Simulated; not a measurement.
# InP (F-43m): modes against biaxial strain in the (001) plane

Aim: how do the optical modes of InP (F-43m) shift and split under this strain?

Calculated with an electronic-structure code; DFT PBE, scalar-relativistic, plane waves, PAW; PAW set soft_1.

The database entry behind the starting cell differs from later determinations by our own check (0.1 to 0.3 % short, probably kX units), so it need not match the best structure at ambient conditions.

## 1. Set-up

It takes space group F-43m (No. 216, cubic). The conventional cell has a = 5.861 Å, b = 5.861 Å, c = 5.861 Å, α = 90.00°, β = 90.00°, γ = 90.00°. Nearest to P lie 4 In at 2.54 Å. Nearest to In lie 4 P at 2.54 Å. Farther neighbours are not listed.

## 2. Bringing the structure to rest

Harmonic phonons are second derivatives at a point where the forces vanish, and they are wanted at zero stress, so atoms and cell are relaxed first.

The input, input.yaml:

```yaml
crystal:
  lattice:
    - [0.0, 2.9305, 2.9305]
    - [2.9305, 0.0, 2.9305]
    - [2.9305, 2.9305, 0.0]
  atoms:
    - { symbol: P, position: [0.75, 0.75, 0.75] }
    - { symbol: In, position: [0.0, 0.0, 0.0] }
kpoints:
  mp_grid: { grid: [8, 8, 8] }
hamiltonian:
  xc: pbe
  pseudopotentials: { kind: paw, paw: { folder: soft_1 } }
scf:
  occupations: { method: gaussian, width: 0.02 }
output:
  forces: true
  stress: true
  eigenvalues: true
  write_density: true
  write_potential: true
  elf: true
  volumetric_format: npy
relax:
  adjacent_minimum: "off"
  f_tol: 0.005
  max_steps: 80
  cell: { stress_tol: 0.05 }
```

The run is started by

```console
$ dft run input.yaml --threads 4 --pin off --max-ram 10240MiB --backend cpu --events-out ev --progress --plain --runs-dir out
```

Numbers of over 12 decimals in the logs are rounded to 6 here.

Output:

```text
Engine: dft, aarch64-unknown-linux-gnu
Pseudopotentials: kind: paw
Pseudopotential: P, paw, valence charge 5, recommended cutoff 420 eV (normal), soft_1/P.paw
Pseudopotential: In, paw, valence charge 13, recommended cutoff 420 eV (normal), soft_1/In.paw
Functional definition: PBE
  parameter kappa = 0.804
  parameter beta = 0.066725
  exchange = pbe_x(kappa = kappa, mu = beta*pi^2/3)
  correlation = pbe_c(beta = beta)
Crystal: 2 atoms, lattice volume = 50.333 Å³
Basis set: ecut = 420 eV, 941 PW (Γ), exchange–correlation on 60×60×60 points (8 copies of the dense FFT grid, shifted against one another)
Bands: 13, of which v1, the nominal top of the filled ones, is band 9 counted from 1 (8 counted from 0)
Symmetry: 24 space group operations
Space group: F-43m (ITA 216), of the structure as read, at distance tolerance 3.7e-5 Å
k-points: 29 of 512 (time reversal used)
Non-local potential: P, projectors of the file, l = 0: 2, l = 1: 2, l = 2: 1
Non-local potential: In, projectors of the file, l = 0: 2, l = 1: 2, l = 2: 2, l = 3: 1
PAW form: soft (Blöchl's): semilocal exchange-correlation on the pseudo side does not see the compensation charge
PAW one-centre angular grid: P, 110 points (default); XC on 64 Gauss nodes
PAW one-centre angular grid: In, 590 points (default); XC on 64 Gauss nodes
Initial density: superposition of atomic densities (chi_scale 0.1, normalization cell, long waves kept (reshape's long-wave potential 0.00 eV rms))
Initial wavefunctions: pseudopotential atomic-orbital guess
Functional: x = pbe(κ = 0.804, μ = 0.219515), c = pbe(β = 0.066725)
SCF iter   1: F=—  HF=-6354.275951 eV  |F-HF|=—  |Δ(HF+E_count)|=         —  Δρ=3.48e-2  dr2=8.78e-1  ethr=3.10e-3  ⟨swp⟩=6.6  Hψ=2636  notcnv=0
preconditioner: auto → none  [insulator: Δε(μ)=0.994 eV  Ē_g=14.497 eV  σ=0.020 eV  W_gap=1.00  n_scr=14 (ndim 8)  ℏωp=22.2 eV  f_vac=0.000  D(μ)=0.00/eV (n_scr^D=0)  ε∞_Penn≈3.3]
SCF iter   2: F=—  HF=-6354.057166 eV  |F-HF|=—  |Δ(HF+E_count)|=   2.19e-1  Δρ=1.59e-2  dr2=8.99e-2  ethr=3.10e-3  ⟨swp⟩=3.2  Hψ=913  notcnv=0
SCF iter   3: F=—  HF=-6354.048763 eV  |F-HF|=—  |Δ(HF+E_count)|=   8.40e-3  Δρ=6.30e-3  dr2=1.45e-2  ethr=4.99e-4  ⟨swp⟩=2.6  Hψ=659  notcnv=0
SCF iter   4: F=—  HF=-6354.048960 eV  |F-HF|=—  |Δ(HF+E_count)|=   1.97e-4  Δρ=1.05e-3  dr2=3.82e-4  ethr=8.06e-5  ⟨swp⟩=3.7  Hψ=781  notcnv=0
SCF iter   5: F=—  HF=-6354.048873 eV  |F-HF|=—  |Δ(HF+E_count)|=   8.62e-5  Δρ=2.35e-4  dr2=1.28e-5  ethr=2.12e-6  ⟨swp⟩=2.0  Hψ=648  notcnv=0
SCF iter   6: F=—  HF=-6354.048884 eV  |F-HF|=—  |Δ(HF+E_count)|=   1.03e-5  Δρ=2.71e-5  dr2=2.54e-7  ethr=7.13e-8  ⟨swp⟩=3.0  Hψ=653  notcnv=0
SCF iter   7: F=-6354.048884 eV  HF=-6354.048884 eV  |F-HF|=7.77e-10  |Δ(HF+E_count)|=   5.37e-8  Δρ=3.08e-6  dr2=4.52e-9  ethr=5.56e-10  ⟨swp⟩=11.7  Hψ=3063  notcnv=0
SCF 1 converged in 7 iterations: F = -6354.048884 eV  dr2 = 4.52e-9
  greatest PAW one-centre occupation: 0.981 electrons in one spin orbital (limit 2), on the In atom at site 1 (counted from 0), in its partial waves of l = 2
relax step   1: F+E_penalty+E_count = -6354.04888379 eV  Δ(F+E_penalty+E_count) = +0.000e0 eV  max|allowed force component| = 2.405e-16 eV/Å  Δτ_max = 0.0000 Å  P = +3.347 GPa  Ω = 50.333 Å³  (7 SCF iters, dr2 threshold 1.00e-7 eV, accepted)
Crystal: 2 atoms, lattice volume = 53.217 Å³
Basis set: ecut = 420 eV, 1037 PW (Γ), exchange–correlation on 60×60×60 points (8 copies of the dense FFT grid, shifted against one another)
Initial density: handed on by an earlier stage of this run
Initial wavefunctions: those handed on with the density
iter 1 solved again at ethr=3.49e-5 eV; its pass at ethr=3.10e-3 eV (dr2=6.27e-3 eV) is discarded
SCF iter   1: F=—  HF=-6354.075146 eV  |F-HF|=—  |Δ(HF+E_count)|=         —  Δρ=2.43e-3  dr2=6.05e-3  ethr=3.49e-5  ⟨swp⟩=2.0  Hψ=2999  notcnv=0
preconditioner: auto → none  [insulator: Δε(μ)=0.392 eV  Ē_g=14.525 eV  σ=0.020 eV  W_gap=1.00  n_scr=14 (ndim 8)  ℏωp=21.6 eV  f_vac=0.030  D(μ)=0.00/eV (n_scr^D=0)  ε∞_Penn≈3.2]
SCF iter   2: F=—  HF=-6354.073843 eV  |F-HF|=—  |Δ(HF+E_count)|=   1.30e-3  Δρ=9.26e-4  dr2=4.96e-4  ethr=3.36e-5  ⟨swp⟩=2.5  Hψ=630  notcnv=0
SCF iter   3: F=—  HF=-6354.073861 eV  |F-HF|=—  |Δ(HF+E_count)|=   1.79e-5  Δρ=3.89e-4  dr2=8.26e-5  ethr=2.76e-6  ⟨swp⟩=3.0  Hψ=655  notcnv=0
SCF iter   4: F=—  HF=-6354.073908 eV  |F-HF|=—  |Δ(HF+E_count)|=   4.68e-5  Δρ=2.00e-4  dr2=2.21e-5  ethr=4.59e-7  ⟨swp⟩=2.9  Hψ=667  notcnv=0
SCF iter   5: F=—  HF=-6354.073914 eV  |F-HF|=—  |Δ(HF+E_count)|=   6.18e-6  Δρ=4.33e-5  dr2=1.04e-6  ethr=1.23e-7  ⟨swp⟩=3.0  Hψ=665  notcnv=0
SCF iter   6: F=-6354.073915 eV  HF=-6354.073915 eV  |F-HF|=1.12e-8  |Δ(HF+E_count)|=   9.20e-7  Δρ=4.30e-6  dr2=1.35e-8  ethr=1.11e-9  ⟨swp⟩=12.7  Hψ=3288  notcnv=0
SCF 2 converged in 6 iterations: F = -6354.073915 eV  dr2 = 1.35e-8
  Residual-converged pass: ⟨swp⟩=1.0  Hψ=494  notcnv=0  max |occ|·‖R‖ = 7.0e-9 eV (tolerance 1.0e-8 eV)  dr2=1.35e-8  dr2_onsite=5.47e-10  max |Δocc| = 3.5e-51
relax step   2: F+E_penalty+E_count = -6354.07391519 eV  Δ(F+E_penalty+E_count) = -2.503e-2 eV  max|allowed force component| = 3.238e-17 eV/Å  Δτ_max = 0.0000 Å  P = -0.340 GPa  Ω = 53.217 Å³  energy of the carried Pulay correction = -3.133e-4 eV  (6 SCF iters, dr2 threshold 2.00e-7 eV, accepted)
Crystal: 2 atoms, lattice volume = 52.937 Å³
iter 1 solved again at ethr=2.65e-7 eV; its pass at ethr=3.10e-3 eV (dr2=4.77e-5 eV) is discarded
SCF iter   1: F=—  HF=-6354.074282 eV  |F-HF|=—  |Δ(HF+E_count)|=         —  Δρ=2.21e-4  dr2=4.90e-5  ethr=2.65e-7  ⟨swp⟩=2.8  Hψ=2810  notcnv=0
preconditioner: auto → none  [insulator: Δε(μ)=0.440 eV  Ē_g=14.529 eV  σ=0.020 eV  W_gap=1.00  n_scr=14 (ndim 8)  ℏωp=21.7 eV  f_vac=0.019  D(μ)=0.00/eV (n_scr^D=0)  ε∞_Penn≈3.2]
SCF iter   2: F=—  HF=-6354.074269 eV  |F-HF|=—  |Δ(HF+E_count)|=   1.26e-5  Δρ=8.45e-5  dr2=4.01e-6  ethr=2.65e-7  ⟨swp⟩=2.0  Hψ=486  notcnv=0
SCF iter   3: F=—  HF=-6354.074269 eV  |F-HF|=—  |Δ(HF+E_count)|=   4.47e-8  Δρ=3.51e-5  dr2=6.46e-7  ethr=2.23e-8  ⟨swp⟩=3.0  Hψ=645  notcnv=0
SCF iter   4: F=-6354.074270 eV  HF=-6354.074270 eV  |F-HF|=1.02e-8  |Δ(HF+E_count)|=   2.72e-7  Δρ=1.81e-5  dr2=1.74e-7  ethr=1.11e-9  ⟨swp⟩=10.9  Hψ=3003  notcnv=0
SCF 3 converged in 4 iterations: F = -6354.074270 eV  dr2 = 1.74e-7
relax step   3: F+E_penalty+E_count = -6354.07426960 eV  Δ(F+E_penalty+E_count) = -3.544e-4 eV  max|allowed force component| = 7.864e-17 eV/Å  Δτ_max = 0.0000 Å  P = -0.030 GPa  Ω = 52.937 Å³  energy of the carried Pulay correction = -2.837e-4 eV  (4 SCF iters, dr2 threshold 2.00e-7 eV, accepted)
Initial wavefunctions: pseudopotential atomic-orbital guess (no wavefunctions were taken with the density)
iter 1 solved again at ethr=9.75e-7 eV; its pass at ethr=3.10e-3 eV (dr2=1.75e-4 eV) is discarded
SCF iter   1: F=—  HF=-6354.074316 eV  |F-HF|=—  |Δ(HF+E_count)|=         —  Δρ=1.42e-4  dr2=5.97e-7  ethr=9.75e-7  ⟨swp⟩=3.5  Hψ=3805  notcnv=0
eigensolver tolerance schedule: the retry pair's looser diagonalisation over-reported the residual by 293.01 of it (diagonalisation noise at 0.10 of the residual, at the tolerance the schedule requests for it); recorded, not acted on — ethr = c·dr2/N_el stays at c = 1.0e-1
preconditioner: auto → none  [insulator: Δε(μ)=0.438 eV  Ē_g=14.530 eV  σ=0.020 eV  W_gap=1.00  n_scr=14 (ndim 8)  ℏωp=21.7 eV  f_vac=0.020  D(μ)=0.00/eV (n_scr^D=0)  ε∞_Penn≈3.2]
SCF iter   2: F=—  HF=-6354.074504 eV  |F-HF|=—  |Δ(HF+E_count)|=   1.88e-4  Δρ=7.10e-5  dr2=1.47e-7  ethr=3.32e-9  ⟨swp⟩=2.7  Hψ=661  notcnv=0
SCF iter   3: F=—  HF=-6354.074568 eV  |F-HF|=—  |Δ(HF+E_count)|=   6.35e-5  Δρ=9.92e-6  dr2=2.34e-8  ethr=8.14e-10  ⟨swp⟩=2.6  Hψ=575  notcnv=0
SCF iter   4: F=—  HF=-6354.074569 eV  |F-HF|=—  |Δ(HF+E_count)|=   9.07e-7  Δρ=2.40e-6  dr2=6.63e-10  ethr=1.30e-10  ⟨swp⟩=2.0  Hψ=638  notcnv=0
SCF iter   5: F=—  HF=-6354.074569 eV  |F-HF|=—  |Δ(HF+E_count)|=   5.42e-8  Δρ=3.14e-7  dr2=2.01e-11  ethr=3.68e-12  ⟨swp⟩=2.5  Hψ=534  notcnv=0
SCF iter   6: F=-6354.074569 eV  HF=-6354.074569 eV  |F-HF|=2.09e-11  |Δ(HF+E_count)|=  2.24e-10  Δρ=6.17e-8  dr2=8.52e-13  ethr=1.00e-12  ⟨swp⟩=7.0  Hψ=1944  notcnv=0
SCF 4 converged in 6 iterations: F = -6354.074569 eV  dr2 = 8.52e-13
relax step   4: F+E_penalty+E_count = -6354.07456885 eV  Δ(F+E_penalty+E_count) = -2.992e-4 eV  max|allowed force component| = 8.789e-17 eV/Å  Δτ_max = 0.0000 Å  P = -0.029 GPa  Ω = 52.937 Å³  stress off target by 2.94e-2 GPa  SCF on the basis re-selected at this cell (its energy is not comparable with the rows above)  (6 SCF iters)
basis re-selected at this cell: Δ(F+E_penalty+E_count) = -2.992e-4 eV, ΔP = +0.001 GPa vs the last step (what re-selecting the basis moved, of the pressure what is left beyond the Pulay correction that the steps carried, after the strain that the cell walked since its last selection, with what the two solves' SCF thresholds leave and, on support functions, any second-order correction that the steps lacked; it is no m [...]
SCF converged after 6 iterations
Free energy (F): -6354.074569 eV
Harris-Foulkes:  -6354.074569 eV  (|F-HF|=2.09e-11)
Internal energy: -6354.074569 eV  (E = F + TS)
E sigma→0 (E₀):  -6354.074569 eV
Fermi energy:    6.625785 eV
--- Per-component energies (eV) ---
  E_band       = -60.661916
  E_kinetic    = 286.147807
  E_local      = -1361.332276  (includes V_loc(G=0)·N_el)
  E_nonlocal   = 359.524462
  E_hartree    = 545.126978
  E_xc         = -214.821109
  E_vxc        = -149.115775  (∫ρ·V_xc dr)
  E_paw        = -4768.362477  (= ΣΔE_a)
  E_vpaw       = -286.140237  (= ΣTr[D̂ρ^β])
  E_aug_tail   = 0.000141  (compensation charges beyond the density's cutoff)
  E_ewald      = -1200.358094
  E_smearing   = -0.000000  (= −TS)
  E_closure    = -0.000000  (closes the sum)
  Σ components = -6354.074569   (vs F -6354.074569, Δ=0.00e0)
--- Forces (eV/Å), atoms counted from 1 ---
  atom   1  P      0.00000000    -0.00000000    -0.00000000
  atom   2  In    -0.00000000    -0.00000000     0.00000000
  max |Σ_I F_I| component: 9.48e-17 eV/Å
--- Stress (GPa, compression-positive) ---
       -0.029424      -0.000000      -0.000000
       -0.000000      -0.029424       0.000000
       -0.000000       0.000000      -0.029424
  P = ⅓ Tr σ = -0.0294 GPa (-0.294 kbar)
--- Band table (eV; the first three rows and the last of 29) ---
  k-point 0: bands = [... 5 lower, -4.7773, 6.4061, 6.4061, 6.4061, 6.8445, 10.4920, 10.4920, 10.4920]
  k-point 1: bands = [... 5 lower, -4.6129, 4.8554, 6.2356, 6.2356, 7.8624, 10.6054, 10.7516, 10.7516]
  k-point 2: bands = [... 5 lower, -4.1550, 3.0589, 5.8922, 5.8922, 8.0567, 11.1591, 11.1591, 11.5835]
  k-point 28: bands = [... 5 lower, -2.5541, 1.0086, 3.6598, 3.7152, 10.5792, 10.6910, 11.8468, 12.6113]
--- Relaxed structure (3 steps of the walk, 3 accepted, 1 SCFs on fresh bases) ---
  F+E_penalty+E_count = -6354.07456885 eV   max|allowed force component| = 8.789e-17 eV/Å   (the final SCF, on the basis selected at the relaxed cell)
  cell:  # Å, volume = 52.9369 Å³
    - [0, 2.980182, 2.980182]
    - [2.980182, 0, 2.980182]
    - [2.980182, 2.980182, 0]
  atoms:
    - { symbol: P, position: [0.750000, 0.750000, 0.750000] }
    - { symbol: In, position: [0, 0, 0] }
```

Run time: 2.7 s. Hardware: 4 threads of Arm Neoverse V2, shared host; peak memory 0.33 GiB.

The steps of the relaxation:

| step | energy less that of the first step (eV) | largest force component (eV/Å) | pressure (GPa) | volume (Å³) |
| --- | --- | --- | --- | --- |
| 1 | 0.0000 | 0.0000 | 3.35 | 50.33 |
| 2 | -0.0250 | 0.0000 | -0.34 | 53.22 |
| 3 | -0.0254 | 0.0000 | -0.03 | 52.94 |
| 4* | -0.0257 | 0.0000 | -0.03 | 52.94 |

Relaxation steps marked * repeat the geometry before them on a plane-wave basis chosen anew for their cell, so energy and pressure can jump there.

Forces are held to the 24 operations that the run works with; a distortion that breaks them can't arise in this run.

```
conventional cell, symmetrised  before  after  change
                         a (Å)   5.861  5.960  +1.7 %
                         b (Å)   5.861  5.960  +1.7 %
                         c (Å)   5.861  5.960  +1.7 %
              volume (Å³/atom)   25.17  26.47  +5.2 %
```

The relaxed structure:

```xyz
2
Lattice="0.0000 2.9802 2.9802 2.9802 0.0000 2.9802 2.9802 2.9802 0.0000" Properties=species:S:1:pos:R:3 pbc="T T T"
P     4.4703    4.4703    4.4703
In    0.0000    0.0000    0.0000
```

This step gave:

```
pressure          : -0.02942 GPa
gap on the k-mesh : 0.4384 eV
volume per atom   : 26.47 Å³
```

Electrostatic potential energy in the ac plane of a cell with a along [110], b along [-110] and c along [001] of the cube at fractional y = 0.000, with atoms of P and In within 0.2 Å of it. With pseudopotentials it is smooth inside the atoms' cores, unlike the true potential.

Ten even steps from '_' (-40 eV) to '@' (11 eV), each cell a mean:
```
....==%%@@@@@@@@%%**::......==%%@@@@@@@@%%**::..
::--**%%@@@@@@@@@@##++::::--**%%@@@@@@@@@@##++::
**##%%@@@@@@@@@@@@@@%%****##%%@@@@@@@@@@@@@@%%**
@@@@@@@@@@@@@@@@@@@@@@@@@@@@@@@@@@@@@@@@@@@@@@@@
@@@@@@@@@@@@@@@@@@@@@@@@@@@@@@@@@@@@@@@@@@@@@@@@
@@@@@@@@@@@@@@@@@@@@@@@@@@@@@@@@@@@@@@@@@@@@@@@@
@@@@@@@@@@@@@@@@@@@@@@@@@@@@@@@@@@@@@@@@@@@@@@@@
@@@@@@@@@@@@@@@@@@@@@@@@@@@@@@@@@@@@@@@@@@@@@@@@
@@@@@@@@@@@@@@@@@@@@@@@@@@@@@@@@@@@@@@@@@@@@@@@@
@@@@@@@@%%****##%%@@@@@@@@@@@@@@%%****##%%@@@@@@
@@@@@@%%==..__::##@@@@@@@@@@@@%%==..__::##@@@@@@
@@@@@@##::______++%%@@@@@@@@@@##::______++%%@@@@
%%%%%%##::______++%%%%%%%%%%%%##::______++%%%%%%
==++##%%**--::==##%%**++==++##%%**--::==##%%**++
..::++%%%%%%##%%%%##--::..::++%%%%%%##%%%%##--::
....==##@@@@@@@@%%**::......==##@@@@@@@@%%**::..
```
Columns run along a (8.4 Å; values clipped at the 3rd and 97th percentile), rows up along c (6.0 Å), edges of the conventional cell, whose origin can differ from the input's. Atoms in or near the plane, at fractional coordinates: P at (0.75, 0.25), P at (0.25, 0.25), In at (0.50, 0.00), In at (0.00, 0.00).

ELF in the ac plane of a cell with a along [110], b along [-110] and c along [001] of the cube at fractional y = 0.000, with atoms of P and In within 0.2 Å of it. It is the smooth field of the valence electrons, not physical close to the nuclei.

Ten even steps from '0' (0.01) to '9' (0.86), each cell a mean:
```
012222222210012222222210
122210012222122210012222
222100001222222100001222
221000000112221000000112
110000000001110000000001
000000000000000000000000
000001110000000001110000
000124432000000124432000
001367875200001367875200
013688887520013688887520
025875468731025875468731
137961038852137961038852
236983169842236983169842
224898799622224898799622
012589997321012589997321
002356664210002356664210
```
Columns run along a (8.4 Å), rows up along c (6.0 Å), edges of the conventional cell, whose origin can differ from the input's. Atoms in or near the plane, at fractional coordinates: P at (0.75, 0.25), P at (0.25, 0.25), In at (0.50, 0.00), In at (0.00, 0.00).

Valence density in the ac plane of a cell with a along [110], b along [-110] and c along [001] of the cube at fractional y = 0.000, with atoms of P and In within 0.2 Å of it. It is the smooth field of the valence electrons, not physical close to the nuclei.

Values in units of 1e0 e/Å³, 9 rows by 16 columns, each cell a mean:
```
5.4 1.5 0.2 0.1 0.1 0.1 0.7 4.2 5.4 1.5 0.2 0.1 0.1 0.1 0.7 4.2
0.4 0.2 0.1 0.0 0.0 0.0 0.1 0.4 0.4 0.2 0.1 0.0 0.0 0.0 0.1 0.4
0.1 0.0 0.0 0.0 0.0 0.0 0.0 0.1 0.1 0.0 0.0 0.0 0.0 0.0 0.0 0.1
0.0 0.0 0.0 0.0 0.0 0.0 0.0 0.0 0.0 0.0 0.0 0.0 0.0 0.0 0.0 0.0
0.0 0.0 0.1 0.1 0.2 0.1 0.0 0.0 0.0 0.0 0.1 0.1 0.2 0.1 0.0 0.0
0.0 0.1 0.3 0.5 0.6 0.4 0.1 0.0 0.0 0.1 0.3 0.5 0.6 0.4 0.1 0.0
0.1 0.2 0.5 0.4 0.3 0.6 0.3 0.1 0.1 0.2 0.5 0.4 0.3 0.6 0.3 0.1
1.0 0.5 0.5 0.6 0.6 0.6 0.4 0.8 1.0 0.5 0.5 0.6 0.6 0.6 0.4 0.8
7.1 2.0 0.3 0.3 0.3 0.3 1.0 5.6 7.1 2.0 0.3 0.3 0.3 0.3 1.0 5.6
```
Columns run along a (8.4 Å), rows up along c (6.0 Å), edges of the conventional cell, whose origin can differ from the input's. Atoms in or near the plane, at fractional coordinates: P at (0.75, 0.25), P at (0.25, 0.25), In at (0.50, 0.00), In at (0.00, 0.00).

In this step the volume went from 25.17 to 26.47 Å³/atom.

## 3. Relaxation

The relaxation is repeated from its end, on the mesh and smearing that suit the cell and gap now reached.

input.yaml, the sections that differ from step 2:

```yaml
crystal:
  lattice:
    - [0.0, 2.980182039, 2.980182039]
    - [2.980182039, 0.0, 2.980182039]
    - [2.980182039, 2.980182039, 0.0]
  atoms:
    - { symbol: P, position: [0.75, 0.75, 0.75] }
    - { symbol: In, position: [0.0, 0.0, 0.0] }
kpoints:
  mp_grid: { grid: [10, 10, 10] }
# hamiltonian, scf, output, relax: as in step 2
```

Output:

```text
[...]
Crystal: 2 atoms, lattice volume = 52.937 Å³
Basis set: ecut = 420 eV, 1037 PW (Γ), exchange–correlation on 60×60×60 points (8 copies of the dense FFT grid, shifted against one another)
Bands: 13, of which v1, the nominal top of the filled ones, is band 9 counted from 1 (8 counted from 0)
Symmetry: 24 space group operations
[...]
k-points: 47 of 1000 (time reversal used)
[...]
k-point 46: bands = [... 5 lower, -2.5617, 0.9935, 3.7105, 3.7582, 10.1940, 10.2894, 12.4180, 12.9361]
--- Relaxed structure (1 steps of the walk, 1 accepted, 1 SCFs on fresh bases) ---
[...]
cell:  # Å, volume = 52.9369 Å³
    - [0.0, 2.980182039, 2.980182039]
    - [2.980182039, 0.0, 2.980182039]
    - [2.980182039, 2.980182039, 0.0]
  atoms:
    - { symbol: P, position: [0.750000, 0.750000, 0.750000] }
    - { symbol: In, position: [0.0, 0.0, 0.0] }
[key lines of the parts left out:]
SCF converged after 5 iterations
Free energy (F): -6354.076372 eV
Fermi energy:    6.624723 eV
P = ⅓ Tr σ = -0.0206 GPa (-0.206 kbar)
```

The job ended after 2 s (4 threads; peak memory 0.34 GiB).

Little changed from the start: no atom moved by 0.005 Å and no cell edge by 0.1 %.

This step gave:

- pressure: -0.02058 GPa
- gap on the k-mesh: 0.4389 eV

In this step the volume went from 26.47 to 26.47 Å³/atom.

## 4. Tight relaxation

A first tight relaxation and response on 12×12×12 k points, not shown, drew a warning on the mesh, so the tight relaxation is repeated on 20×20×20 points.

The input, input.yaml:

```yaml
crystal:
  lattice:
    - [0.0, 2.9798597623, 2.9798597623]
    - [2.9798597623, 0.0, 2.9798597623]
    - [2.9798597623, 2.9798597623, 0.0]
  atoms:
    - { symbol: P, position: [0.75, 0.75, 0.75] }
    - { symbol: In, position: [0.0, 0.0, 0.0] }
kpoints:
  mp_grid: { grid: [20, 20, 20] }
hamiltonian:
  xc: pbe
  pseudopotentials: { kind: paw, paw: { folder: soft_1 } }
scf:
  occupations: { method: fixed }
output:
  forces: true
  stress: true
  eigenvalues: true
relax:
  adjacent_minimum: "off"
  f_tol: 0.001
  max_steps: 60
  cell: { stress_tol: 0.01 }
```

Output:

```text
[...]
Crystal: 2 atoms, lattice volume = 52.920 Å³
Basis set: ecut = 420 eV, 1037 PW (Γ), exchange–correlation on 60×60×60 points (8 copies of the dense FFT grid, shifted against one another)
Bands: 13, of which v1, the nominal top of the filled ones, is band 9 counted from 1 (8 counted from 0)
Symmetry: 24 space group operations
[...]
k-points: 256 of 8000 (time reversal used)
[...]
k-point 255: bands = [... 5 lower, -2.5529, 1.0107, 3.6611, 3.7166, 10.5832, 10.6938, 11.8510, 12.6142]
--- Relaxed structure (1 steps of the walk, 1 accepted, 1 SCFs on fresh bases) ---
[...]
cell:  # Å, volume = 52.9197 Å³
    - [0.0, 2.9798597623, 2.9798597623]
    - [2.9798597623, 0.0, 2.9798597623]
    - [2.9798597623, 2.9798597623, 0.0]
  atoms:
    - { symbol: P, position: [0.750000, 0.750000, 0.750000] }
    - { symbol: In, position: [0.0, 0.0, 0.0] }
[key lines of the parts left out:]
SCF converged after 5 iterations
Free energy (F): -6354.076963 eV
Fermi energy:    6.408157 eV
P = ⅓ Tr σ = 0.0068 GPa (0.068 kbar)
```

The job ended after 8.4 s (4 threads; peak memory 0.52 GiB).

Little changed from the start: no atom moved by 0.005 Å and no cell edge by 0.1 %.

This step gave:

```yaml
pressure: 0.006793 GPa
gap_on_the_k_mesh: 0.4409 eV
volume_per_atom: 26.46 Å³
```

The forces vanish by symmetry and the pressure is 0.007 GPa, within the tolerances set. The cell now holds 26.46 Å³/atom.

(Continued in part 2 of 3.)

[Logs are printed without paths, hosts, clocks, repeated set-up lines and the standing remarks that a program may print on its own settings, such as how far it seeks lower states.]

[Hosts, paths, dates, database ids (printed as entryN), source tags and the programs' standing remarks are cut or masked in the printed files.]
